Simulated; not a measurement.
# Optical spectrum of Ti2CBr2 (model structure), level by level

Settings are changed, step by step, from a base run on Ti2CBr2 (model structure). The structure is a model built here, which may or may not match a known phase.

Main program and level: unnamed code; DFT, PBE, plane-wave PAW, default files, scalar-relativistic, independent-particle optical response without local fields.

Most raw output is cut from this account.

### 1. The starting structure

The cell holds 5 atoms: 2 Br, 2 Ti and 1 C. Cell: a = 3.408 Å, b = 3.408 Å, c = 35.498 Å, α = 90.0°, β = 90.0°, γ = 120.0°. All Cl replaced by Br in a single layer of Ti2CCl2. Vacuum lies along c. The height across the vacuum is the one that the program set for its solve, not the one typed.

### 2. Relaxation

The structure was built or cut out here, so it is relaxed before any spectrum is computed.

This step: DFT, PBE, plane-wave PAW, default files, scalar-relativistic, relaxation.

File input.yaml:

```yaml
crystal:
  lattice:
    - [3.4084205, 0.0, 0.0]
    - [-1.70421025, 2.95177874, 0.0]
    - [0.0, 0.0, 21.54955126]
  atoms:
    - { symbol: Br, position: [0.0, 0.0, 0.36428425] }
    - { symbol: Br, position: [0.66666667, 0.33333333, 0.63571575] }
    - { symbol: Ti, position: [0.0, 0.0, 0.55321044] }
    - { symbol: Ti, position: [0.66666667, 0.33333333, 0.44678956] }
    - { symbol: C, position: [0.33333333, 0.66666667, 0.5] }
  periodic: [true, true, false]
kpoints:
  mp_grid: { grid: [9, 9, 1] }
scf:
  occupations: { method: fermi_dirac, width: 0.05 }
hamiltonian:
  xc: pbe
  pseudopotentials: { kind: paw }
output:
  forces: true
  stress: true
relax:
  f_tol: 0.02
  max_steps: 50
  cell: {}
```

Run with:

```console
$ dft run input.yaml --threads 4 --pin off --max-ram 8192MiB --backend cpu --events-out ev --progress --plain --runs-dir out
```

It took 13 s on 4 threads of Intel Xeon Platinum 8375C at 2.90GHz (Ice Lake), shared host; peak memory 0.76 GiB.

With the open boundary the program solves in a cell lengthened to 35.5 Å along the normal; volumes below are of that cell.

Step by step:

```
step  energy less that of the first step (eV)  largest force component (eV/Å)  volume (Å³)
   1                                   0.0000                          1.8288       357.15
   2                                  -0.0190                          2.3596       348.77
   3                                  -0.2654                          0.2186       336.05
   4                                  -0.2742                          0.2735       339.36
   5                                  -0.2798                          0.0137       339.15
   6                                  -0.2799                          0.0023       338.89
  7*                                  -0.2782                          0.0022       338.89
```

Relaxation steps marked * repeat the geometry before them on a plane-wave basis chosen anew for their cell, so energy and pressure can jump there.

The run keeps the 12 symmetry operations that it works with, so distortions that break them were not tested.

```
cell as run  before  after  change
      a (Å)   3.408  3.320  -2.6 %
      b (Å)   3.408  3.320  -2.6 %
```

The atoms that moved most (Å, along periodic axes as changes of fractional coordinates times the final cell, across vacuum about the mean position):

```
atom     dx     dy      dz  length
 Ti3  0.000  0.000  -0.084   0.084
 Ti4  0.000  0.000   0.084   0.084
 Br1  0.000  0.000   0.030   0.030
 Br2  0.000  0.000  -0.030   0.030
```

The relaxation ends with a largest force component of 0.0022 eV/Å.

### 3. Spectrum

The spectrum is a sum over vertical transitions between filled and empty bands at the fixed density, so many empty bands are needed.

This step: DFT, PBE, plane-wave PAW, default files, scalar-relativistic, independent-particle optical response without local fields.

File input.yaml:

```yaml
crystal:
  lattice:
    - [3.3201599595, 0.0, 0.0]
    - [-1.6600799797, 2.8753428695, 0.0]
    - [0.0, 0.0, 20.79]
  atoms:
    - { symbol: Br, position: [0.0, 0.0, 0.3607517786] }
    - { symbol: Br, position: [0.6666666667, 0.3333333333, 0.6392482214] }
    - { symbol: Ti, position: [0.0, 0.0, 0.5511123647] }
    - { symbol: Ti, position: [0.6666666667, 0.3333333333, 0.4488876353] }
    - { symbol: C, position: [0.3333333333, 0.6666666667, 0.5] }
kpoints:
  mp_grid: { grid: [12, 12, 1] }
scf:
  occupations: { method: fermi_dirac, width: 0.05 }
hamiltonian:
  xc: pbe
  pseudopotentials: { kind: paw }
output:
  optics:
    e_range: [0, 20]
    de: 0.05
    sigma: 0.05
    drude_damping: 0.1
    nscf_kmesh: { grid: [18, 18, 1] }
    bands: { spectra_wanted_up_to: 20 }
```

It took 43 s on 4 threads; peak memory 1.5 GiB; 2.8 min of CPU time.

This step gave:

- strongest absorbance peak: 4.502 eV
- peak absorbance: 27.33 %
- bands summed: 103
- spectra valid up to: 27.37 eV
- program's estimate of the k-sum error in Im epsilon: 0.13 %
- electrons in the f-sum: 31.70

The absorbance of the free sheet, E ∥ x or y has structure finer than the step of the table below, so its rows give means over 0.5 eV, whole bins alone (the curve runs from 0.3 to 20 eV). Peaks (eV: height): 0.60: 18.4, 4.50: 27.3, 5.45: 20.4, 6.80: 17.8, 7.10: 16.3, 10.95: 25.2, 12.55: 17.3.

Table of absorbance of the free sheet, E ∥ x or y by photon energy; means over each step:

```
photon energy (eV)  absorbance of the free sheet, E ∥ x or y (%)
               1.0                                          4.66
               1.5                                          2.94
               2.0                                          3.66
               2.5                                          3.50
               3.0                                          5.06
               3.5                                          6.14
               4.0                                          12.3
               4.5                                          21.8
               5.0                                          14.5
               5.5                                          17.7
               6.0                                          9.40
               6.5                                          10.4
               7.0                                          13.4
               7.5                                          8.93
               8.0                                          13.0
               8.5                                          10.4
               9.0                                          10.7
               9.5                                          18.8
              10.0                                          20.0
              10.5                                          21.5
              11.0                                          21.1
              11.5                                          15.5
              12.0                                          14.5
              12.5                                          15.8
              13.0                                          13.8
              13.5                                          13.0
              14.0                                          11.3
              14.5                                          9.97
              15.0                                          10.2
              15.5                                          9.80
              16.0                                          8.59
              16.5                                          8.10
              17.0                                          6.66
              17.5                                          6.29
              18.0                                          5.56
              18.5                                          4.88
              19.0                                          4.45
              19.5                                          3.93
```

### 4. Sum at the mesh points, 17×17×1

Without k·p interpolation the sum runs over the mesh points alone, as most programs do it; it is cheaper and noisier.

Changes to input.yaml since step 3:

```diff
@@ -24,3 +24,4 @@
     drude_damping: 0.1
-    nscf_kmesh: { grid: [18, 18, 1] }
+    nscf_kmesh: { grid: [17, 17, 1] }
+    kdotp_interpolation: "off"
     bands: { spectra_wanted_up_to: 20 }
```

Wall time 14 s (4 threads); peak memory 0.92 GiB; 52 s of CPU time.

This step gave:

| Quantity | Value |
| --- | --- |
| spectra valid up to | 27.53 eV |
| electrons in the f-sum | 31.52 |

The sum runs over mesh points 0.13 Å⁻¹ apart with no interpolation, so peaks are partly noise of the mesh, and the Drude plasma energy, a sum over the Fermi surface, isn't converged.

The absorbance of the free sheet has structure finer than the step of the table below, so its rows give means over 0.5 eV, whole bins alone (the curve runs from 0.3 to 20 eV). Peaks (eV: height): base run 0.60: 18.4, 4.50: 27.3, 5.45: 20.4, 6.80: 17.8, 7.10: 16.3, 10.95: 25.2, 12.55: 17.3; sum at the mesh points, 17×17×1 0.40: 27.8, 4.50: 26.7, 9.65: 27.0, 10.05: 22.8, 10.40: 27.6, 10.95: 25.8, 11.30: 21.2.

The runs together. Absorbance of the free sheet against photon energy; means over each step:

```
photon energy (eV)  base run (%)  sum at the mesh points, 17×17×1 (%)
               1.0          4.66                                 3.73
               1.5          2.94                                 3.16
               2.0          3.66                                 3.62
               2.5          3.50                                 3.36
               3.0          5.06                                 5.25
               3.5          6.14                                 5.76
               4.0          12.3                                 12.4
               4.5          21.8                                 21.6
               5.0          14.5                                 14.7
               5.5          17.7                                 17.5
               6.0          9.40                                 9.30
               6.5          10.4                                 10.5
               7.0          13.4                                 13.4
               7.5          8.93                                 9.05
               8.0          13.0                                 12.9
               8.5          10.4                                 10.2
               9.0          10.7                                 11.0
               9.5          18.8                                 19.0
              10.0          20.0                                 18.9
              10.5          21.5                                 21.6
              11.0          21.1                                 20.9
              11.5          15.5                                 15.6
              12.0          14.5                                 14.2
              12.5          15.8                                 16.5
              13.0          13.8                                 13.6
              13.5          13.0                                 12.4
              14.0          11.3                                 11.6
              14.5          9.97                                 9.28
              15.0          10.2                                 10.5
              15.5          9.80                                 10.2
              16.0          8.59                                 8.17
              16.5          8.10                                 7.86
              17.0          6.66                                 6.95
              17.5          6.29                                 6.05
              18.0          5.56                                 5.39
              18.5          4.88                                 5.17
              19.0          4.45                                 4.62
              19.5          3.93                                 3.65
```

### 5. Settings drawn wide

A setting or two is moved away from the usual value to see whether the spectrum cares.

Changes to input.yaml since step 4:

```diff
@@ -11,2 +11,3 @@
     - { symbol: C, position: [0.3333333333, 0.6666666667, 0.5] }
+  symmetry: { detect: false }
 kpoints:
@@ -14,3 +15,4 @@
 scf:
-  occupations: { method: fermi_dirac, width: 0.05 }
+  occupations: { method: tetrahedron }
+  initial_density: { chi_scale: 0.1 }
 hamiltonian:
@@ -24,4 +26,3 @@
     drude_damping: 0.1
-    nscf_kmesh: { grid: [17, 17, 1] }
-    kdotp_interpolation: "off"
+    nscf_kmesh: { grid: [18, 18, 1] }
     bands: { spectra_wanted_up_to: 20 }
```

Wall time 81 s (4 threads); peak memory 1.8 GiB.

### 6. One more variant

In this try the input is made faulty on purpose, to show what that does.

Changes to input.yaml since step 5:

```diff
@@ -11,3 +11,2 @@
     - { symbol: C, position: [0.3333333333, 0.6666666667, 0.5] }
-  symmetry: { detect: false }
 kpoints:
@@ -15,4 +14,4 @@
 scf:
-  occupations: { method: tetrahedron }
-  initial_density: { chi_scale: 0.1 }
+  occupations: { method: fermi_dirac, width: 0.05 }
+  max_iter: 60
 hamiltonian:
@@ -24,3 +23,3 @@
     de: 0.05
-    sigma: 0.05
+    sigma: 1.5
     drude_damping: 0.1
```

It took 48 s on 4 threads; peak memory 1.5 GiB; 3.1 min of CPU time.

The run finished. A setting was moved off its sound value on purpose, so it serves as a test and not as the result.

The fault put into the input: lines several electronvolts wide (output.optics.sigma = 1.5).

The base run's input doesn't have this fault.

The strongest peak, at 4.50 eV before, now lies at 10.7 eV, at about the same cost. The lines are 1.5 eV wide here and 0.05 eV there, which moves peaks by itself.

The absorbance of the free sheet has structure finer than the step of the table below, so its rows give means over 0.5 eV, whole bins alone (the curve runs from 0.3 to 20 eV). Peaks (eV: height): sound run 0.60: 18.4, 4.50: 27.3, 5.45: 20.4, 6.80: 17.8, 7.10: 16.3, 10.95: 25.2, 12.55: 17.3; this run 5.25: 14.9, 10.70: 18.5.

The runs together. The absorbance of the free sheet by photon energy; means over each step:

```
photon energy (eV)  sound run (%)  this run (%)
               1.0           4.66          4.65
               1.5           2.94          6.53
               2.0           3.66          7.10
               2.5           3.50          7.13
               3.0           5.06          7.75
               3.5           6.14          9.40
               4.0           12.3          11.6
               4.5           21.8          13.6
               5.0           14.5          14.7
               5.5           17.7          14.8
               6.0           9.40          14.1
               6.5           10.4          13.1
               7.0           13.4          12.4
               7.5           8.93          12.1
               8.0           13.0          12.4
               8.5           10.4          13.3
               9.0           10.7          14.6
               9.5           18.8          16.3
              10.0           20.0          17.7
              10.5           21.5          18.4
              11.0           21.1          18.4
              11.5           15.5          17.6
              12.0           14.5          16.5
              12.5           15.8          15.3
              13.0           13.8          14.2
              13.5           13.0          13.1
              14.0           11.3          12.1
              14.5           9.97          11.2
              15.0           10.2          10.3
              15.5           9.80          9.54
              16.0           8.59          8.78
              16.5           8.10          8.01
              17.0           6.66          7.24
              17.5           6.29          6.51
              18.0           5.56          5.83
              18.5           4.88          5.23
              19.0           4.45          4.71
              19.5           3.93          4.27
```

### 7. Spin-orbit coupling

Does spin-orbit coupling matter here? It needs spinor wave functions, so it costs several times more.

This step: DFT, PBE, plane-wave PAW, default files, with spin-orbit coupling, independent-particle optical response without local fields.

Changes to input.yaml since step 6:

```diff
@@ -15,6 +15,8 @@
   occupations: { method: fermi_dirac, width: 0.05 }
-  max_iter: 60
 hamiltonian:
   xc: pbe
-  pseudopotentials: { kind: paw }
+  pseudopotentials: { kind: paw_fr }
+magnetization:
+  noncollinear: true
+  spin_orbit: true
 output:
@@ -23,3 +25,3 @@
     de: 0.05
-    sigma: 1.5
+    sigma: 0.05
     drude_damping: 0.1
```

It took 11 min on 4 threads; peak memory 3.3 GiB; 28 min of CPU time.

This step gave:

- strongest absorbance peak: 4.496 eV
- peak absorbance: 26.94 %
- bands summed: 204
- spectra valid up to: 27.11 eV
- program's estimate of the k-sum error in Im epsilon: 0.12 %
- electrons in the f-sum: 31.66

[end of part 1 of 2]

[Logs are printed without paths, hosts, clocks, repeated set-up lines and the standing remarks that a program may print on its own settings, such as how far it seeks lower states.]

[Hosts, paths, dates, database ids (printed as entryN), source tags and the programs' standing remarks are cut or masked in the printed files.]
